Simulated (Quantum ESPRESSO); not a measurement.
**How volume moves the moments of KNi2S2**

How does volume change the magnetic state of KNi2S2?

Calculated with Quantum ESPRESSO 7.5; PBE with U = 6 eV on Ni d (ortho-atomic projectors); plane waves with GBRV 1.5 PBE potentials, no spin-orbit coupling.

Most raw output is cut from this account.

## Step 1: The starting structure

It takes space group I4/mmm (No. 139, tetragonal). Conventional cell: a = 3.791 Å, b = 3.791 Å, c = 12.829 Å, α = 90.00°, β = 90.00°, γ = 90.00°. Nearest to K lie 8 S at 3.23 Å. Ni has 4 S at 2.36 Å nearest. Nearest to S lie 4 Ni at 2.36 Å and 4 K at 3.23 Å. Farther neighbours and most contacts between anions are not listed.

The cell comes from the Crystallography Open Database.

## Step 2: Volume 0.92, ferro ++

All lengths scale alike; the factor is that of the volume. Atoms keep their fractional places. Seeded atoms are those given a starting moment.

pw.in

```
&CONTROL
  calculation = 'scf'
  prefix = 'pwscf'
  outdir = './tmp'
  pseudo_dir = './pseudo'
  disk_io = 'nowf'
  tprnfor = .true.
  tstress = .true.
/
&SYSTEM
  ibrav = 0
  nat = 5
  ntyp = 3
  ecutwfc = 40
  ecutrho = 280
  nbnd = 40
  occupations = 'smearing'
  smearing = 'fd'
  degauss = 0.00367493
  nspin = 2
  starting_magnetization(1) = 0
  starting_magnetization(2) = 0.1111
  starting_magnetization(3) = 0
/
&ELECTRONS
  conv_thr = 1d-08
  electron_maxstep = 150
  mixing_beta = 0.3
/
ATOMIC_SPECIES
K      39.0983 k_pbe_v1.4.uspp.F.UPF
Ni     58.6934 ni_pbe_v1.4.uspp.F.UPF
S      32.0600 s_pbe_v1.4.uspp.F.UPF
CELL_PARAMETERS bohr
  -3.4837897062    3.4837897062   11.7893796204
   3.4837897062   -3.4837897062   11.7893796204
   3.4837897062    3.4837897062  -11.7893796204
ATOMIC_POSITIONS crystal
K       0.0000000000    0.0000000000    0.0000000000
Ni      0.7500000000    0.2500000000    0.5000000000
Ni      0.2500000000    0.7500000000    0.5000000000
S       0.3600000000    0.3600000000    0.0000000000
S       0.6400000000    0.6400000000    0.0000000000
K_POINTS automatic
8 8 8 0 0 0
HUBBARD {ortho-atomic}
U Ni-3d 6.0000
```

On the command line:

```console
$ OMP_NUM_THREADS=1 mpirun -n 4 pw.x -nk 4 -in pw.in > pw.out
```

It took 7.1 min on 4 MPI ranks of Arm Neoverse V1, shared host; peak memory 0.91 GiB.

Spin moment in the atom's sphere by atom:

```tsv
atom	spin moment in the atom's sphere (μB)
K1	0.02
Ni2	1.09
Ni3	1.09
S4	0.27
S5	0.27
```

Read from the output:

```
smearing term TS       : 0.02910 eV
pressure               : 4.289 GPa
magnetization          : 2.99 μB
absolute magnetization : 3.144 μB
final state            : ferromagnetic
```

## Step 3: Volume 0.92, antiferro +-

pw.in, as its differences from that of step 2:

```diff
@@ -12,6 +12,6 @@
   nat = 5
-  ntyp = 3
+  ntyp = 4
   ecutwfc = 40
   ecutrho = 280
-  nbnd = 40
+  nbnd = 38
   occupations = 'smearing'
@@ -22,3 +22,4 @@
   starting_magnetization(2) = 0.1111
-  starting_magnetization(3) = 0
+  starting_magnetization(3) = -0.1111
+  starting_magnetization(4) = 0
 /
@@ -31,3 +32,4 @@
 K      39.0983 k_pbe_v1.4.uspp.F.UPF
-Ni     58.6934 ni_pbe_v1.4.uspp.F.UPF
+Ni1    58.6934 ni_pbe_v1.4.uspp.F.UPF
+Ni2    58.6934 ni_pbe_v1.4.uspp.F.UPF
 S      32.0600 s_pbe_v1.4.uspp.F.UPF
@@ -39,4 +41,4 @@
 K       0.0000000000    0.0000000000    0.0000000000
-Ni      0.7500000000    0.2500000000    0.5000000000
-Ni      0.2500000000    0.7500000000    0.5000000000
+Ni1     0.7500000000    0.2500000000    0.5000000000
+Ni2     0.2500000000    0.7500000000    0.5000000000
 S       0.3600000000    0.3600000000    0.0000000000
@@ -46,2 +48,3 @@
 HUBBARD {ortho-atomic}
-U Ni-3d 6.0000
+U Ni1-3d 6.0000
+U Ni2-3d 6.0000
```

Wall time 6.8 min (4 MPI ranks); peak memory 0.94 GiB; 27 min of CPU time.

Spin moment in the atom's sphere by atom:

```tsv
atom	spin moment in the atom's sphere (μB)
K1	0.00
Ni2	1.11
Ni3	-1.11
S4	0.00
S5	0.00
```

Numbers from this step:

- smearing term TS: 0.01560 eV
- pressure: 8.364 GPa
- magnetization: 0 μB
- absolute magnetization: 2.456 μB
- final state: antiferromagnetic

## Step 4: Volume 0.92, no spin polarisation

pw.in

```
&CONTROL
  calculation = 'scf'
  prefix = 'pwscf'
  outdir = './tmp'
  pseudo_dir = './pseudo'
  disk_io = 'nowf'
  tprnfor = .true.
  tstress = .true.
/
&SYSTEM
  ibrav = 0
  nat = 5
  ntyp = 3
  ecutwfc = 40
  ecutrho = 280
  nbnd = 38
  occupations = 'smearing'
  smearing = 'fd'
  degauss = 0.00367493
/
&ELECTRONS
  conv_thr = 1d-08
  electron_maxstep = 150
  mixing_beta = 0.3
/
ATOMIC_SPECIES
K      39.0983 k_pbe_v1.4.uspp.F.UPF
Ni     58.6934 ni_pbe_v1.4.uspp.F.UPF
S      32.0600 s_pbe_v1.4.uspp.F.UPF
CELL_PARAMETERS bohr
  -3.4837897062    3.4837897062   11.7893796204
   3.4837897062   -3.4837897062   11.7893796204
   3.4837897062    3.4837897062  -11.7893796204
ATOMIC_POSITIONS crystal
K       0.0000000000    0.0000000000    0.0000000000
Ni      0.7500000000    0.2500000000    0.5000000000
Ni      0.2500000000    0.7500000000    0.5000000000
S       0.3600000000    0.3600000000    0.0000000000
S       0.6400000000    0.6400000000    0.0000000000
K_POINTS automatic
8 8 8 0 0 0
HUBBARD {ortho-atomic}
U Ni-3d 6.0000
```

Elapsed: 2.6 min, on 4 MPI ranks; peak memory 0.63 GiB.

This step gave:

- smearing term TS: 0.03812 eV
- pressure: -0.5926 GPa
- final state: non-magnetic (no spin polarisation)

## Step 5: Volume 1.04, no spin polarisation

pw.in, as its differences from that of step 4:

```diff
@@ -30,5 +30,5 @@
 CELL_PARAMETERS bohr
-  -3.4837897062    3.4837897062   11.7893796204
-   3.4837897062   -3.4837897062   11.7893796204
-   3.4837897062    3.4837897062  -11.7893796204
+  -3.6291125362    3.6291125362   12.2811618904
+   3.6291125362   -3.6291125362   12.2811618904
+   3.6291125362    3.6291125362  -12.2811618904
 ATOMIC_POSITIONS crystal
```

Wall time 2.7 min (4 MPI ranks); peak memory 0.64 GiB.

This step gave:

```
smearing term TS : 0.04769 eV
pressure         : -8.048 GPa
final state      : non-magnetic (no spin polarisation)
```

## Step 6: All points

The runs not shown differ from these in the moved quantity alone.

States, by row:

```tsv
volume	ferro ++	antiferro +-	no spin polarisation
0.92	ferromagnetic	antiferromagnetic	non-magnetic
0.96	ferromagnetic	antiferromagnetic	non-magnetic
1	ferromagnetic	antiferromagnetic	non-magnetic
1.04	ferromagnetic	antiferromagnetic	non-magnetic
1.08	-	-	-
```

The largest site moment by volume:

```tsv
volume (factor)	ferro ++ (μB)	antiferro +- (μB)
0.9200	1.09	1.11
0.9600	1.12	1.16
1.0000	1.14	1.20
1.0400	1.16	1.24
1.0800	-	-
```

Energy less that of the parallel start against volume; values in meV a seeded atom:

```tsv
volume (factor)	antiferro +-	no spin polarisation
0.9200	-164	169
0.9600	-211	224
1.0000	-256	275
1.0400	-299	322
1.0800	-	-
```

The energy over the lowest by volume; values in meV an atom:

```tsv
volume (factor)	ferro ++	antiferro +-	no spin polarisation
0.9200	142	76.3	210
0.9600	121	36.4	210
1.0000	114	11.9	224
1.0400	120	0	249
1.0800	-	-	-
```

## Step 7: Outcome

| Quantity | Value |
| --- | --- |
| moment, parallel start | 1.09 to 1.16 μB |
| states met from these starts | antiferromagnetic and ferromagnetic |

The moment of the parallel start goes from 1.09 μB at 0.92 to 1.16 μB at 1.04. The net moment of the cell goes from 2.99 to 3 μB. The radius of the spheres follows the nearest distance, so part of the change of the site moments is the spheres'. The largest moment of the start antiferro +- lies between 1.11 and 1.24 μB. Dashes mark runs that did not finish or were not started for lack of time. Under a U these runs seem to end in unlike orbital states: the fillings of their corrected shells differ, or their energies lie too far apart for exchange alone. The differences are then no exchange energies, and the ranking says little of the magnetic order. Seeding all runs from one set of occupation matrices is the usual remedy. Degenerate orbitals of a corrected shell are partly filled. Whether a state of lower symmetry lies under this one was not tested; under a U it often does.

[Logs and program files are shortened in this print: banners, set-up blocks, solver, clock and traceback lines can be left out without a mark of their own.]

[Logs are printed without paths, hosts, clocks, repeated set-up lines and the standing remarks that a program may print on its own settings, such as how far it seeks lower states.]

[Hosts, paths, dates, database ids (printed as entryN), source tags and the programs' standing remarks are cut or masked in the printed files.]

[Where a cell is said to come from a database of computed structures, the database is the Materials Project.]
